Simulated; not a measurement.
# V_Al in AlN (F-43m), charge −3, part 2 of 2

How does the lattice of AlN (F-43m) respond to V_Al at charge −3, and which states lie at the filling edge? The model is a cell of 54 host atoms with 1 Al taken out.

Plane-wave PAW DFT, r2SCAN; relaxation and single points of a defect supercell at fixed charge in a uniform background.

So far: Set-up; Geometry, r2SCAN.

## 3. Levels and charges at this geometry

Level of this step: plane-wave PAW DFT, r2SCAN; single point of a charged defect supercell on the structure relaxed with r2SCAN; PAW set soft_1.

The relaxed structure is kept and the sampling changed to a 2×2×2 shifted mesh. This run also reports how far each state near the gap is spread.

The sampling is now a 2×2×2 shifted mesh.

Input file qm3.point/input.yaml:

```yaml
crystal:
  checkpoint: "../qm3.relax.run"
  host: checkpoint
total_charge: -3
basis:
  ecutwfc: 500
  xc_grid: 2
hamiltonian:
  xc: r2scan
  pseudopotentials: { kind: paw, paw: { folder: soft_1 } }
kpoints:
  mp_grid: { grid: [2, 2, 2], shift: [0.5, 0.5, 0.5] }
scf:
  occupations: { method: fermi_dirac, width: 0.01 }
  max_iter: 60
output:
  forces: true
  eigenvalues: true
  charged_corrections:
    epsilon: 4.64
    static_epsilon: 8.51
    defect_position: [0.333333, 0.666667, 0.666667]
  eigenstates: { localisation: true }
  populations: true
checkpoint:
  read: "../qm3.relax.run"
  write: "../qm3.point.run"
  compress: false
  write_wavefunctions: false
  write_every: 100000
```

On the command line:

```
$ dft run input.yaml --threads 8 --pin off --max-ram 15073MiB --backend cpu --events-out ev --progress --plain --runs-dir out
```

Numbers of over 12 decimals in the logs are rounded to 6 here.

Output:

```text
[...]
crystal.checkpoint: the structure is that of <dir>, a `relax` run, at its step 5: its result, under r2scan at a charge of -3 e; 53 atoms read, 0 with a starting moment; crystal.structure_sha256 for this input is
[...]
Crystal: 53 atoms, lattice volume = 513.928 Å³
Basis set: ecut = 500 eV, 13107 PW (Γ), exchange–correlation on 144×144×144 points (8 copies of the dense FFT grid, shifted against one another)
Bands: 161, of which v1, the nominal top of the filled ones, is band 108 counted from 1 (107 counted from 0)
Symmetry: 1 space group operations
[...]
k-points: 4 of 8 (time reversal used)
[...]
SCF iter   7: F=-24487.824266 eV  HF=-24487.824266 eV  |F-HF|=2.52e-9  |Δ(HF+E_count)|=   4.42e-9  Δρ=1.64e-6  dr2=1.25e-8  dr2_τ=1.43e-9  ethr=4.63e-11  ⟨swp⟩=20.0  Hψ=3992  notcnv=0
SCF 1 converged in 7 iterations: F = -24487.824266 eV  dr2 = 1.25e-8
[...]
SCF converged after 7 iterations
Free energy (F): -24487.824266 eV
[...]
Internal energy: -24487.824266 eV  (E = F + TS)
E sigma→0 (E₀):  -24487.824266 eV
Fermi energy:    10.475028 eV
[...]
--- Forces (eV/Å), atoms counted from 1 ---
  atom   1  Al     0.04771221     0.05432760     0.05134310
  atom   2  N     -0.05553075    -0.04715046    -0.04737080
  [... 10 atoms left out ...]
  atom  13  Al     0.05607628     0.06916171     0.03022404
  [... 3 atoms left out ...]
  atom  17  Al     0.01344149     0.04445290     0.04770955
  atom  18  N     -0.16150519     0.06578333     0.05837344
  [... 6 atoms left out ...]
  atom  25  Al     0.07243893     0.04849814     0.03195088
  [... 3 atoms left out ...]
  atom  29  Al     0.04807123     0.01169091     0.04734232
  atom  30  N      0.05837417    -0.15956364     0.06204834
  atom  31  Al     0.05008897     0.05100658     0.02143310
  [... 1 atom left out ...]
  atom  33  Al     0.04277731     0.04577806     0.01292755
  atom  34  N      0.06732114     0.06274692    -0.16774581
  atom  35  N     -0.11641694    -0.11610126    -0.12329762
  [... 18 atoms left out ...]
  max |Σ_I F_I| component: 3.82e-3 eV/Å
--- Charged-cell corrections in eV (Makov–Payne, q = -3.000 e, ε = 4.640 of the electrons, 8.510 with the ions) ---
[...]
E_corr1          = +5.035607  (monopole, q²α_M/2εL)
  F Makov-Payne    = n/a  (the rows are of the electrons' constant alone; dft place-levels tells what screens the charge)
[...]
--- Band table (eV) ---
[...]
[... further k-points left out ...]
--- Löwdin populations: 53 sites ---
  site symbol       q [e]
     0     Al      1.8802
     1      N      6.1022
  [... 10 atoms left out ...]
    12     Al      1.8937
  [... 3 atoms left out ...]
    16     Al      1.8933
    17      N      6.1235
  [... 6 atoms left out ...]
    24     Al      1.8939
  [... 3 atoms left out ...]
    28     Al      1.8933
    29      N      6.1234
    30     Al      1.8929
  [... 1 atom left out ...]
    32     Al      1.8932
    33      N      6.1238
    34      N      6.1247
  [... 18 atoms left out ...]
  spilling = 0.008891 (of n_electrons = 216.000000)
```

The job ended after 43 s (8 threads of Arm Neoverse N1, shared host; peak memory 2.4 GiB; 4.7 min of CPU time).

In the SCF lines HF is the Harris–Foulkes energy and dr2 the Hartree energy of the density residual, in eV; the loop may stop once dr2 is under the threshold and the program's other checks hold. Hψ counts applications of the Hamiltonian.

Under r2SCAN at a 2×2×2 shifted mesh the largest force component on this structure is 0.17 eV/Å, so it isn't at rest in these settings.

States next to the filling edge at the first k-point, on the run's own zero (eigenstates.tsv). The participation number counts the atoms that a state is spread over, of 53; bands count from 0.

```tsv
spin	band	energy (eV)	occupation	participation	largest share on	share
both	102	7.253	2.00	11.5	N30	0.16
both	103	7.288	2.00	9.2	N35	0.29
both	104	7.289	2.00	9.1	N35	0.29
both	105	8.869	2.00	3.0	N35	0.56
both	106	9.140	2.00	3.8	N30	0.41
both	107	9.141	2.00	3.8	N34	0.46
both	108	12.559	0.00	45.7	Al36	0.04
both	109	12.637	0.00	47.2	Al38	0.03
both	110	12.637	0.00	47.2	Al1	0.03
both	111	13.389	0.00	46.1	Al19	0.03
both	112	13.482	0.00	47.0	Al19	0.03
```

Under r2SCAN at the first k-point of a 2×2×2 shifted mesh, the highest filled state is spread over 4 of 53 atoms, and the lowest empty one, 3.42 eV above it, is spread over 46 of 53 atoms.

Valence electrons by atom (Löwdin), nearest atoms first, with the excess over far atoms of the same element, which can also hold differences between inequivalent host sites (the log counts sites from 0):

```tsv
atom	distance from the centre (Å)	electrons	excess
N18	1.93	6.123	0.017
N30	1.93	6.123	0.016
N34	1.94	6.124	0.017
N35	1.94	6.125	0.018
Al17	2.94	1.893	0.010
Al29	2.94	1.893	0.010
Al33	2.94	1.893	0.010
Al13	2.94	1.894	0.011
```

From the caveats of place-levels on the r2SCAN run of this state at a 2×2×2 shifted mesh, each cut to its opening words:

- charge −3: it parts from the run that its charge is read beside by 3 carriers, of which the mean alone is read, by its potential at epsilon 4.64, taken for that of held [...]
- charge −3: its alignment with the host at atomic sites is doubtful: the mean over the far sites moves by +0.4084 eV from their farther parts to their nearer, more than [...]

## 4. Results

| Property | Result |
| --- | --- |
| charge | −3 |
| total moment | none, the run has no spin polarisation |
| energy gained in the first finished relaxation of this state as set up | 3.43 eV, from the randomly displaced start |
| largest displacement from the ideal sites | 0.10 Å |
| atoms nearest to the centre | N 1.93, N 1.93, N 1.94, N 1.94, Al 2.94, Al 2.94, Al 2.94, Al 2.94, Al 2.94, Al 2.94, Al 2.95, Al 2.95, Al 2.95, Al 2.95 Å |
| correction by place-levels, image charge and alignment (r2SCAN) | 3.70 eV |
| highest filled state at the first k-point | spread over 4 of 53 atoms |
| lowest empty state at the first k-point | 3.42 eV above it, spread over 46 of 53 atoms |

In words: At charge −3 the cell relaxes by 3.43 eV from its start (a figure that depends in part on that start) in its first finished relaxation; after the last one (r2SCAN) atoms stand up to 0.10 Å from the ideal sites; at the first k-point the highest filled state is spread over 4 of 53 atoms and the lowest empty one lies 3.42 eV above it. place-levels (r2SCAN) holds charge −3 at 0 μB, and puts (−2/−3) at 3.17 eV above the valence top, with a gap of 3.99 eV. The energy fell by 3.427 eV from the randomly displaced start; against the sites as typed, N35 ends farthest off, by 0.10 Å, once the mean shift is taken out. Against a neutral run at the same places, place-levels reads the difference in charge as narrow (1.15 Å where it is widest against the cell, wide from 1.27 Å); the carrier so read can be that of either run. What this leaves open: the images are only 9.0 Å apart; r2SCAN makes the gap too small and tends to spread out bound carriers; force components of up to 0.17 eV/Å remain in a run at the final settings.

[Logs are printed without paths, hosts, clocks, repeated set-up lines and the standing remarks that a program may print on its own settings, such as how far it seeks lower states.]

[Hosts, paths, dates, database ids (printed as entryN), source tags and the programs' standing remarks are cut or masked in the printed files.]

[A defect's name tells the site on which it was built; relaxed atoms can leave that site.]

[For some hosts the program warned that the k-mesh of the response run may be too coarse for force constants and the static dielectric constant; such warnings are not shown here.]
